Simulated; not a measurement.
# The substitutional impurity Cs_Al in AlN (P6_3mc) at charge 0

Aim: the structure, spin and electronic states of Cs_Al in AlN (P6_3mc) with charge 0. The model is a cell of 72 host atoms with 1 Al taken out and 1 Cs put in.

Program: an electronic-structure code. Level of theory: plane-wave PAW DFT, r2SCAN; relaxation and single points of a defect supercell. Results are calculated unless marked as measured.

### Step 1. The starting structure

The cell holds 72 atoms: 35 Al, 36 N and 1 Cs. Its edges and angles: a = 9.320 Å, b = 9.320 Å, c = 9.956 Å, α = 90.0°, β = 90.0°, γ = 120.0°. It derives from AlN (space group P6_3mc). Nearest the centre at fractional (0.444, 0.556, 0.500): Cs34 at 0.00 Å, N11 at 1.89 Å, N43 at 1.89 Å, N35 at 1.89 Å, N40 at 1.90 Å, Al9 at 3.07 Å, Al13 at 3.07 Å, Al41 at 3.07 Å.

Structure file:

```xyz
72
Lattice="9.3196 0.0000 0.0000 -4.6598 8.0710 0.0000 0.0000 0.0000 9.9565" Properties=species:S:1:pos:R:3 pbc="T T T"
Al    1.5533    0.8968    2.4852
Al    0.0000    1.7936    4.9743
N     1.5533    0.8968    4.3848
N     0.0000    1.7936    1.8957
Al    1.5533    0.8968    7.4634
Al    0.0000    1.7936    9.9525
N     1.5533    0.8968    9.3631
N     0.0000    1.7936    6.8739
Al    0.0000    3.5871    2.4852
Al   -1.5533    4.4839    4.9743
N     0.0000    3.5871    4.3848
N    -1.5533    4.4839    1.8957
Al    0.0000    3.5871    7.4634
Al   -1.5533    4.4839    9.9525
N     0.0000    3.5871    9.3631
N    -1.5533    4.4839    6.8739
Al   -1.5533    6.2774    2.4852
Al   -3.1065    7.1742    4.9743
N    -1.5533    6.2774    4.3848
N    -3.1065    7.1742    1.8957
Al   -1.5533    6.2774    7.4634
Al   -3.1065    7.1742    9.9525
N    -1.5533    6.2774    9.3631
N    -3.1065    7.1742    6.8739
Al    4.6598    0.8968    2.4852
Al    3.1065    1.7936    4.9743
N     4.6598    0.8968    4.3848
N     3.1065    1.7936    1.8957
Al    4.6598    0.8968    7.4634
Al    3.1065    1.7936    9.9525
N     4.6598    0.8968    9.3631
N     3.1065    1.7936    6.8739
Al    3.1065    3.5871    2.4852
Cs    1.5533    4.4839    4.9743
N     3.1065    3.5871    4.3848
N     1.5533    4.4839    1.8957
Al    3.1065    3.5871    7.4634
Al    1.5533    4.4839    9.9525
N     3.1065    3.5871    9.3631
N     1.5533    4.4839    6.8739
Al    1.5533    6.2774    2.4852
Al    0.0000    7.1742    4.9743
N     1.5533    6.2774    4.3848
N     0.0000    7.1742    1.8957
Al    1.5533    6.2774    7.4634
Al    0.0000    7.1742    9.9525
N     1.5533    6.2774    9.3631
N     0.0000    7.1742    6.8739
Al    7.7663    0.8968    2.4852
Al    6.2130    1.7936    4.9743
N     7.7663    0.8968    4.3848
N     6.2130    1.7936    1.8957
Al    7.7663    0.8968    7.4634
Al    6.2130    1.7936    9.9525
N     7.7663    0.8968    9.3631
N     6.2130    1.7936    6.8739
Al    6.2130    3.5871    2.4852
Al    4.6598    4.4839    4.9743
N     6.2130    3.5871    4.3848
N     4.6598    4.4839    1.8957
Al    6.2130    3.5871    7.4634
Al    4.6598    4.4839    9.9525
N     6.2130    3.5871    9.3631
N     4.6598    4.4839    6.8739
Al    4.6598    6.2774    2.4852
Al    3.1065    7.1742    4.9743
N     4.6598    6.2774    4.3848
N     3.1065    7.1742    1.8957
Al    4.6598    6.2774    7.4634
Al    3.1065    7.1742    9.9525
N     4.6598    6.2774    9.3631
N     3.1065    7.1742    6.8739
```

Screening for the image-charge correction: ε∞ = (4.49, 4.49, 4.72), ε0 = (8.15, 8.15, 9.65), computed on the host (DFPT, PBEsol, on the r2SCAN cell), and a cell off the functional's own equilibrium shifts the ionic part.

The cell's shortest repeat is 9.3 Å.

### Step 2. Relaxation, r2SCAN

Each atom starts 0.05 Å or so off its site in a random direction: a symmetric start keeps its symmetry, and would miss off-centre moves and Jahn–Teller distortions. Forces are taken at one point at (¼, ¼, ¼).

The input, q0.relax/input.yaml:

```yaml
crystal:
  lattice:
    - [3.10652185, 3.0e-08, 0.0]
    - [-1.55326095, 2.69032682, 0.0]
    - [0.0, 0.0, 4.97823886]
  atoms:
    - { symbol: Al, position: [0.66666667, 0.33333333, 0.49920333] }
    - { symbol: Al, position: [0.33333333, 0.66666667, 0.99920333] }
    - { symbol: "N", position: [0.66666667, 0.33333333, 0.88079667] }
    - { symbol: "N", position: [0.33333333, 0.66666667, 0.38079667] }
  supercell: [3, 3, 2]
  defects: [{ substitution: { at: 33, symbol: Cs } }]
basis:
  ecutwfc: 500
  xc_grid: 2
hamiltonian:
  xc: r2scan
  pseudopotentials: { kind: paw, paw: { folder: soft_1 } }
kpoints:
  mp_grid: { grid: [1, 1, 1], shift: [0.25, 0.25, 0.25] }
scf:
  occupations: { method: fixed }
  max_iter: 80
output:
  forces: true
  charged_corrections: { epsilon: [4.49, 4.49, 4.72], static_epsilon: [8.15, 8.15, 9.65] }
relax:
  f_tol: 0.02
  max_steps: 80
  random_displacement: { amplitude: 0.05, seed: 8891 }
checkpoint:
  write: "../q0.relax.run"
  compress: false
  write_wavefunctions: true
  write_every: 100000
```

The run is started by

```console
> dft run input.yaml --threads 4 --pin off --max-ram 15073MiB --backend cpu --events-out ev --progress --plain --runs-dir out
```

Numbers of over 12 decimals in the logs are rounded to 6 here.

The program printed:

```text
[... repeated set-up lines and file paths are left out, and long positions are rounded to six places ...]
Engine: dft, aarch64-unknown-linux-gnu
Pseudopotentials: kind: paw
Pseudopotential: Al, paw, valence charge 3, recommended cutoff 500 eV (meta_gga), soft_1/Al.paw
Pseudopotential: N, paw, valence charge 5, recommended cutoff 500 eV (meta_gga), soft_1/N.paw
Pseudopotential: Cs, paw, valence charge 9, recommended cutoff 500 eV (meta_gga), soft_1/Cs.paw
Functional definition: r2SCAN
  parameter k0 = 0.174
  parameter k1 = 0.065
  parameter a1 = 4.9479
  exchange = r2scan_x(k0 = k0, k1 = k1, a1 = a1)
  correlation = r2scan_c
Crystal: 72 atoms, lattice volume = 748.907 Å³
Basis set: ecut = 500 eV, 18913 PW (Γ), exchange–correlation on 144×144×150 points (8 copies of the dense FFT grid, shifted against one another)
Bands: 219, of which v1, the nominal top of the filled ones, is band 147 counted from 1 (146 counted from 0)
Symmetry: 1 space group operations
k-points: 1
Non-local potential: Al, projectors of the file, l = 0: 2, l = 1: 2, l = 2: 1
Non-local potential: N, projectors of the file, l = 0: 2, l = 1: 2, l = 2: 1
Non-local potential: Cs, projectors of the file, l = 0: 3, l = 1: 2, l = 2: 2, l = 3: 2
PAW form: soft (Blöchl's): semilocal exchange-correlation on the pseudo side does not see the compensation charge
PAW frozen core: Al, regenerated for the run's functional (the file was generated under x = pbe(κ = 0.804, μ = 0.219515), c = pbe(β = 0.066725))
PAW frozen core: N, regenerated for the run's functional (the file was generated under x = pbe(κ = 0.804, μ = 0.219515), c = pbe(β = 0.066725))
PAW frozen core: Cs, regenerated for the run's functional (the file was generated under x = pbe(κ = 0.804, μ = 0.219515), c = pbe(β = 0.066725))
PAW one-centre angular grid: Al, 302 points (default); XC on 160 Gauss nodes
PAW one-centre angular grid: N, 302 points (default); XC on 160 Gauss nodes
PAW one-centre angular grid: Cs, 302 points (default); XC on 160 Gauss nodes
Initial density: superposition of atomic densities (chi_scale 0.1, normalization cell, long waves kept (reshape's long-wave potential 0.18 eV rms))
Initial wavefunctions: pseudopotential atomic-orbital guess
Functional: x = r2scan, c = r2scan; τ floored in thin density (d = 2e-4 eV/Å³)
SCF iter   1: F=—  HF=-38585.586812 eV  |F-HF|=—  |Δ(HF+E_count)|=         —  Δρ=1.36e-1  dr2=1.74e2  dr2_τ=2.00e1  ethr=3.10e-3  ⟨swp⟩=5.0  Hψ=750  notcnv=0  defer=70
preconditioner: auto → Resta (q_TF=auto, 2.335 Å⁻¹)  ε∞=3.3  [insulator: Δε(μ)=0.318 eV  Ē_g=15.148 eV  n_scr=156 (ndim 8)  ℏωp=23.2 eV  f_vac=0.000  ε∞_Penn≈3.3]
SCF iter   2: F=—  HF=-38542.884117 eV  |F-HF|=—  |Δ(HF+E_count)|=    4.27e1  Δρ=4.71e-2  dr2=1.30e1  dr2_τ=3.72e0  ethr=3.10e-3  ⟨swp⟩=3.0  Hψ=387  notcnv=0  defer=67
SCF iter   3: F=—  HF=-38546.303165 eV  |F-HF|=—  |Δ(HF+E_count)|=    3.42e0  Δρ=2.58e-2  dr2=3.47e0  dr2_τ=2.30e-1  ethr=3.10e-3  ⟨swp⟩=3.0  Hψ=377  notcnv=0  defer=68
SCF iter   4: F=—  HF=-38547.294236 eV  |F-HF|=—  |Δ(HF+E_count)|=   9.91e-1  Δρ=2.61e-2  dr2=4.91e0  dr2_τ=4.33e-1  ethr=1.18e-3  ⟨swp⟩=3.0  Hψ=379  notcnv=0  defer=68
SCF iter   5: F=—  HF=-38546.581982 eV  |F-HF|=—  |Δ(HF+E_count)|=   7.12e-1  Δρ=6.88e-3  dr2=2.96e-1  dr2_τ=2.33e-2  ethr=1.18e-3  ⟨swp⟩=3.0  Hψ=302  notcnv=0  defer=69
SCF iter   6: F=—  HF=-38546.542939 eV  |F-HF|=—  |Δ(HF+E_count)|=   3.90e-2  Δρ=4.21e-3  dr2=1.02e-1  dr2_τ=3.22e-3  ethr=1.01e-4  ⟨swp⟩=2.0  Hψ=232  notcnv=0  defer=70
SCF iter   7: F=—  HF=-38546.584322 eV  |F-HF|=—  |Δ(HF+E_count)|=   4.14e-2  Δρ=1.67e-2  dr2=1.81e0  dr2_τ=7.47e-2  ethr=3.47e-5  ⟨swp⟩=3.0  Hψ=302  notcnv=0  defer=70  recentre
SCF iter   8: F=—  HF=-38546.536614 eV  |F-HF|=—  |Δ(HF+E_count)|=   4.77e-2  Δρ=2.57e-3  dr2=4.13e-2  dr2_τ=2.92e-3  ethr=3.47e-5  ⟨swp⟩=3.0  Hψ=301  notcnv=0  defer=70
SCF iter   9: F=—  HF=-38546.533777 eV  |F-HF|=—  |Δ(HF+E_count)|=   2.84e-3  Δρ=1.54e-3  dr2=1.41e-2  dr2_τ=5.68e-4  ethr=1.40e-5  ⟨swp⟩=2.0  Hψ=152  notcnv=0  defer=70
SCF iter  10: F=—  HF=-38546.533262 eV  |F-HF|=—  |Δ(HF+E_count)|=   5.15e-4  Δρ=1.39e-3  dr2=1.25e-2  dr2_τ=4.97e-4  ethr=4.80e-6  ⟨swp⟩=2.0  Hψ=300  notcnv=0  defer=70
SCF iter  11: F=—  HF=-38546.532039 eV  |F-HF|=—  |Δ(HF+E_count)|=   1.22e-3  Δρ=7.61e-4  dr2=3.53e-3  dr2_τ=1.48e-4  ethr=4.26e-6  ⟨swp⟩=2.0  Hψ=153  notcnv=0  defer=68
SCF iter  12: F=—  HF=-38546.531369 eV  |F-HF|=—  |Δ(HF+E_count)|=   6.70e-4  Δρ=7.71e-4  dr2=3.89e-3  dr2_τ=1.53e-4  ethr=1.20e-6  ⟨swp⟩=1.0  Hψ=219  notcnv=0  defer=68
SCF iter  13: F=—  HF=-38546.531158 eV  |F-HF|=—  |Δ(HF+E_count)|=   2.10e-4  Δρ=6.44e-4  dr2=2.14e-3  dr2_τ=8.66e-5  ethr=1.20e-6  ⟨swp⟩=1.0  Hψ=151  notcnv=0  defer=68
SCF iter  14: F=—  HF=-38546.530944 eV  |F-HF|=—  |Δ(HF+E_count)|=   2.14e-4  Δρ=2.53e-4  dr2=3.20e-4  dr2_τ=1.29e-5  ethr=7.28e-7  ⟨swp⟩=2.0  Hψ=298  notcnv=0  defer=68
SCF iter  15: F=—  HF=-38546.530920 eV  |F-HF|=—  |Δ(HF+E_count)|=   2.41e-5  Δρ=3.47e-4  dr2=7.50e-4  dr2_τ=2.81e-5  ethr=1.09e-7  ⟨swp⟩=2.0  Hψ=298  notcnv=0  defer=69  recentre
SCF iter  16: F=—  HF=-38546.530905 eV  |F-HF|=—  |Δ(HF+E_count)|=   1.49e-5  Δρ=1.92e-4  dr2=2.30e-4  dr2_τ=7.74e-6  ethr=1.09e-7  ⟨swp⟩=1.0  Hψ=151  notcnv=0  defer=69
SCF iter  17: F=-38546.530898 eV  HF=-38546.530899 eV  |F-HF|=1.50e-6  |Δ(HF+E_count)|=   5.66e-6  Δρ=2.75e-5  dr2=4.29e-6  dr2_τ=1.39e-7  ethr=3.40e-9  ⟨swp⟩=3.0  Hψ=524  notcnv=0
SCF 1 converged in 17 iterations: F = -38546.530898 eV  dr2 = 4.29e-6
  greatest PAW one-centre occupation: 0.949 electrons in one spin orbital (limit 2), on the Cs atom at site 33 (counted from 0), in its partial waves of l = 0
relax step   1: F+E_penalty+E_count = -38546.53089783 eV  Δ(F+E_penalty+E_count) = +0.000e0 eV  max|allowed force component| = 1.180e1 eV/Å  Δτ_max = 0.0000 Å  (17 SCF iters, dr2 threshold 1.00e-5 eV, accepted)
[... the SCF cycles and remarks between the steps are left out from here to the last step ...]
relax step   2: F+E_penalty+E_count = -38554.10237317 eV  Δ(F+E_penalty+E_count) = -7.571e0 eV  max|allowed force component| = 7.012e0 eV/Å  Δτ_max = 0.1948 Å  (7 SCF iters, dr2 threshold 1.00e-4 eV, accepted)
relax step   3: F+E_penalty+E_count = -38557.76618130 eV  Δ(F+E_penalty+E_count) = -3.664e0 eV  max|allowed force component| = 3.699e0 eV/Å  Δτ_max = 0.1949 Å  (6 SCF iters, dr2 threshold 1.00e-4 eV, accepted)
relax step   4: F+E_penalty+E_count = -38559.07755437 eV  Δ(F+E_penalty+E_count) = -1.311e0 eV  max|allowed force component| = 1.268e0 eV/Å  Δτ_max = 0.1949 Å  (7 SCF iters, dr2 threshold 1.00e-4 eV, accepted)
relax step   5: F+E_penalty+E_count = -38559.30899316 eV  Δ(F+E_penalty+E_count) = -2.314e-1 eV  max|allowed force component| = 3.554e-1 eV/Å  Δτ_max = 0.1161 Å  (6 SCF iters, dr2 threshold 1.00e-4 eV, accepted)
relax step   6: F+E_penalty+E_count = -38559.20054095 eV  Δ(F+E_penalty+E_count) = +1.085e-1 eV  max|allowed force component| = 1.336e0 eV/Å  Δτ_max = 0.2000 Å  (9 SCF iters, dr2 threshold 9.92e-6 eV, rejected (line search))
relax step   7: F+E_penalty+E_count = -38559.33814096 eV  Δ(F+E_penalty+E_count) = -2.915e-2 eV  max|allowed force component| = 6.629e-2 eV/Å  Δτ_max = 0.0445 Å  (10 SCF iters, accepted)
relax step   8: F+E_penalty+E_count = -38559.34004236 eV  Δ(F+E_penalty+E_count) = -1.901e-3 eV  max|allowed force component| = 3.362e-2 eV/Å  Δτ_max = 0.0106 Å  (8 SCF iters, accepted)
SCF iter   1: F=—  HF=-38559.341491 eV  |F-HF|=—  |Δ(HF+E_count)|=         —  Δρ=1.04e-3  dr2=9.90e-3  dr2_τ=6.20e-3  ethr=1.58e-5  ⟨swp⟩=5.0  Hψ=431  notcnv=0  defer=70
SCF iter   2: F=—  HF=-38559.341965 eV  |F-HF|=—  |Δ(HF+E_count)|=   4.74e-4  Δρ=6.05e-4  dr2=3.19e-3  dr2_τ=5.64e-4  ethr=3.37e-6  ⟨swp⟩=2.0  Hψ=376  notcnv=0  defer=70
SCF iter   3: F=—  HF=-38559.341544 eV  |F-HF|=—  |Δ(HF+E_count)|=   4.21e-4  Δρ=2.68e-4  dr2=5.03e-4  dr2_τ=2.40e-5  ethr=1.09e-6  ⟨swp⟩=2.0  Hψ=269  notcnv=0  defer=63
SCF iter   4: F=—  HF=-38559.341496 eV  |F-HF|=—  |Δ(HF+E_count)|=   4.84e-5  Δρ=1.19e-4  dr2=1.43e-4  dr2_τ=1.02e-5  ethr=1.71e-7  ⟨swp⟩=2.0  Hψ=303  notcnv=0  defer=63
SCF iter   5: F=—  HF=-38559.341492 eV  |F-HF|=—  |Δ(HF+E_count)|=   3.96e-6  Δρ=4.00e-5  dr2=1.24e-5  dr2_τ=1.41e-6  ethr=4.86e-8  ⟨swp⟩=2.0  Hψ=267  notcnv=0  defer=63
SCF iter   6: F=—  HF=-38559.340966 eV  |F-HF|=—  |Δ(HF+E_count)|=   5.25e-4  Δρ=1.31e-5  dr2=9.45e-7  dr2_τ=9.00e-8  ethr=4.20e-9  ⟨swp⟩=2.0  Hψ=303  notcnv=0  defer=63
SCF iter   7: F=—  HF=-38559.340967 eV  |F-HF|=—  |Δ(HF+E_count)|=   4.81e-7  Δρ=5.33e-6  dr2=2.39e-7  dr2_τ=2.54e-8  ethr=3.21e-10  ⟨swp⟩=2.0  Hψ=303  notcnv=0  defer=63
SCF iter   8: F=-38559.340967 eV  HF=-38559.340967 eV  |F-HF|=2.11e-8  |Δ(HF+E_count)|=   1.08e-8  Δρ=2.29e-6  dr2=4.06e-8  dr2_τ=5.35e-9  ethr=3.40e-11  ⟨swp⟩=4.0  Hψ=520  notcnv=0
SCF 9 converged in 8 iterations: F = -38559.340967 eV  dr2 = 4.06e-8
relax step   9: F+E_penalty+E_count = -38559.34096688 eV  Δ(F+E_penalty+E_count) = -9.245e-4 eV  max|allowed force component| = 1.324e-2 eV/Å  Δτ_max = 0.0220 Å  (8 SCF iters, accepted)
NSCF: frozen V_eff on 1 k-points
the band table was solved once a step of the walk had ended and its energy, with any forces and stress, was formed, with the checks that follow a solve (1169 applications of the Hamiltonian). They found nothing against the state; [...]
iter 1 solved again at ethr=1.38e-11 eV; its pass at ethr=3.10e-3 eV (dr2=4.07e-8 eV) is discarded
SCF iter   1: F=—  HF=-38559.340967 eV  |F-HF|=—  |Δ(HF+E_count)|=         —  Δρ=2.29e-6  dr2=4.06e-8  dr2_τ=5.34e-9  ethr=1.38e-11  ⟨swp⟩=1.0  Hψ=608  notcnv=0
SCF iter   2: F=-38559.340967 eV  HF=-38559.340967 eV  |F-HF|=8.17e-9  |Δ(HF+E_count)|=   1.87e-9  Δρ=1.39e-6  dr2=1.57e-8  dr2_τ=2.66e-9  ethr=1.38e-11  ⟨swp⟩=4.0  Hψ=512  notcnv=0
SCF 10 converged in 2 iterations: F = -38559.340967 eV  dr2 = 1.57e-8
NSCF: frozen V_eff on 1 k-points
the band table was solved once a step of the walk had ended and its energy, with any forces and stress, was formed, with the checks that follow a solve (771 applications of the Hamiltonian). They found nothing against the state; [...]
SCF converged after 2 iterations
Free energy (F): -38559.340967 eV
Harris-Foulkes:  -38559.340967 eV  (|F-HF|=8.17e-9)
Internal energy: -38559.340967 eV  (E = F + TS)
E sigma→0 (E₀):  -38559.340967 eV
Fermi energy:    8.263021 eV
--- Per-component energies (eV) ---
  E_band       = 477.390191
  E_kinetic    = 5828.603346
  E_local      = -7594.792270  (includes V_loc(G=0)·N_el)
  E_nonlocal   = 1590.897579
  E_hartree    = 2843.017344
  E_xc         = -3609.330299
  E_vxc        = -4376.012440  (∫ρ·V_xc dr)
  E_paw        = -26393.198802  (= ΣΔE_a)
  E_vpaw       = -889.637335  (= ΣTr[D̂ρ^β])
  E_aug_tail   = 0.000297  (compensation charges beyond the density's cutoff)
  E_vtau       = 232.296463  (kinetic-family band-sum trace: ∫τ·v_τ [+ j·A + Jᵃ·Aᵃ] dr)
  E_ewald      = -11221.419926
  E_core_change = -3.118236  (= ΣΔE_core)
  E_smearing   = -0.000000  (= −TS)
  E_closure    = 0.000000  (closes the sum)
  Σ components = -38559.340967   (vs F -38559.340967, Δ=0.00e0)
--- Forces (eV/Å), atoms counted from 1 ---
  atom   1  Al     0.00137758     0.00060591    -0.00277968
  atom   2  Al     0.00639891    -0.00363168     0.01288488
  [... 6 atoms left out ...]
  atom   9  Al     0.00377977     0.00496820    -0.00197552
  [... 1 atom left out ...]
  atom  11  N     -0.00063235     0.00312634    -0.00059389
  [... 1 atom left out ...]
  atom  13  Al     0.00056060     0.00263171     0.00078876
  [... 20 atoms left out ...]
  atom  34  Cs    -0.00438273    -0.00091864     0.00057333
  atom  35  N     -0.00218682    -0.00444877    -0.00327321
  [... 1 atom left out ...]
  atom  37  Al    -0.00258335     0.00232491     0.00451624
  [... 2 atoms left out ...]
  atom  40  N      0.00667988     0.00237006    -0.00686957
  atom  41  Al    -0.00610783    -0.00034914    -0.00074858
  [... 1 atom left out ...]
  atom  43  N      0.00099717    -0.00145854    -0.00272077
  [... 1 atom left out ...]
  atom  45  Al    -0.00054068     0.00266884    -0.00070011
  [... 27 atoms left out ...]
  max |Σ_I F_I| component: 2.17e-2 eV/Å
--- Band table (eV) ---
  k-point 0: bands = ["-13.5281", "-8.4828", "-8.3084", "-8.1499", [... 211 left out ...] "18.1593", "18.2573", "18.3407", "18.4118"]
--- Relaxed structure (9 steps of the walk, 8 accepted, 0 SCFs on fresh bases) ---
  F+E_penalty+E_count = -38559.34096688 eV   max|allowed force component| = 1.324e-2 eV/Å
  atoms:
    - { symbol: Al, position: [0.221480, 0.111610, 0.248199] }
    - { symbol: Al, position: [0.106333, 0.222294, 0.499281] }
    [... 6 atoms left out ...]
    - { symbol: Al, position: [0.217104, 0.443805, 0.244410] }
    [... 1 atom left out ...]
    - { symbol: N, position: [0.185575, 0.430672, 0.429418] }
    [... 1 atom left out ...]
    - { symbol: Al, position: [0.214822, 0.444661, 0.759103] }
    [... 20 atoms left out ...]
    - { symbol: Cs, position: [0.470503, 0.528795, 0.495152] }
    - { symbol: N, position: [0.595916, 0.404156, 0.413725] }
    [... 1 atom left out ...]
    - { symbol: Al, position: [0.555168, 0.444698, 0.761627] }
    [... 2 atoms left out ...]
    - { symbol: N, position: [0.439846, 0.559769, 0.736484] }
    - { symbol: Al, position: [0.556001, 0.782588, 0.244464] }
    [... 1 atom left out ...]
    - { symbol: N, position: [0.569143, 0.814059, 0.429353] }
    [... 1 atom left out ...]
    - { symbol: Al, position: [0.555019, 0.784807, 0.759051] }
    [... 27 atoms left out ...]
```

Run time: 2.3 min. Hardware: 4 threads of Arm Neoverse V1, shared host; peak memory 1.7 GiB; 9 min of CPU time.

The steps of the relaxation:

| step | energy less that of the first step (eV) | largest force component (eV/Å) |
| --- | --- | --- |
| 1 | 0.0000 | 11.8016 |
| 2 | -7.5715 | 7.0124 |
| 3 | -11.2353 | 3.6995 |
| 4 | -12.5467 | 1.2678 |
| 5 | -12.7781 | 0.3554 |
| 6 | -12.6696 | 1.3364 |
| 7 | -12.8072 | 0.0663 |
| 8 | -12.8091 | 0.0336 |
| 9 | -12.8101 | 0.0132 |

Relaxation step 6 was tried and not accepted.

The atoms that moved most (Å, from the sites as typed, ahead of the random displacement, the mean shift of all atoms taken out):

| atom | dx | dy | dz | length |
| --- | --- | --- | --- | --- |
| N35 | 0.565 | -0.325 | -0.259 | 0.701 |
| N40 | -0.062 | 0.034 | 0.465 | 0.470 |
| Cs34 | 0.368 | -0.216 | -0.038 | 0.429 |
| N11 | -0.276 | -0.111 | -0.103 | 0.315 |
| N43 | -0.042 | 0.293 | -0.104 | 0.314 |
| Al33 | 0.087 | -0.050 | -0.198 | 0.222 |
| Al58 | 0.141 | 0.003 | 0.008 | 0.142 |
| Al26 | 0.069 | -0.122 | 0.009 | 0.141 |

The largest force component ends at 0.0132 eV/Å, within the tolerance of 0.02 eV/Å. The energy fell by 12.81 eV, counted from the randomly displaced start.

Neighbours of Cs34 at the end:

```
atom  distance (Å)
 N35         2.175
 N11         2.426
 N43         2.429
 N40         2.454
Al26         2.884
Al58         2.888
Al37         2.982
Al33         3.028
 N36         3.046
```

(Part 1 of 2 ends here.)

[Logs are printed without paths, hosts, clocks, repeated set-up lines and the standing remarks that a program may print on its own settings, such as how far it seeks lower states.]

[Hosts, paths, dates, database ids (printed as entryN), source tags and the programs' standing remarks are cut or masked in the printed files.]

[A defect's name tells the site on which it was built; relaxed atoms can leave that site.]

[For some hosts the program warned that the k-mesh of the response run may be too coarse for force constants and the static dielectric constant; such warnings are not shown here.]
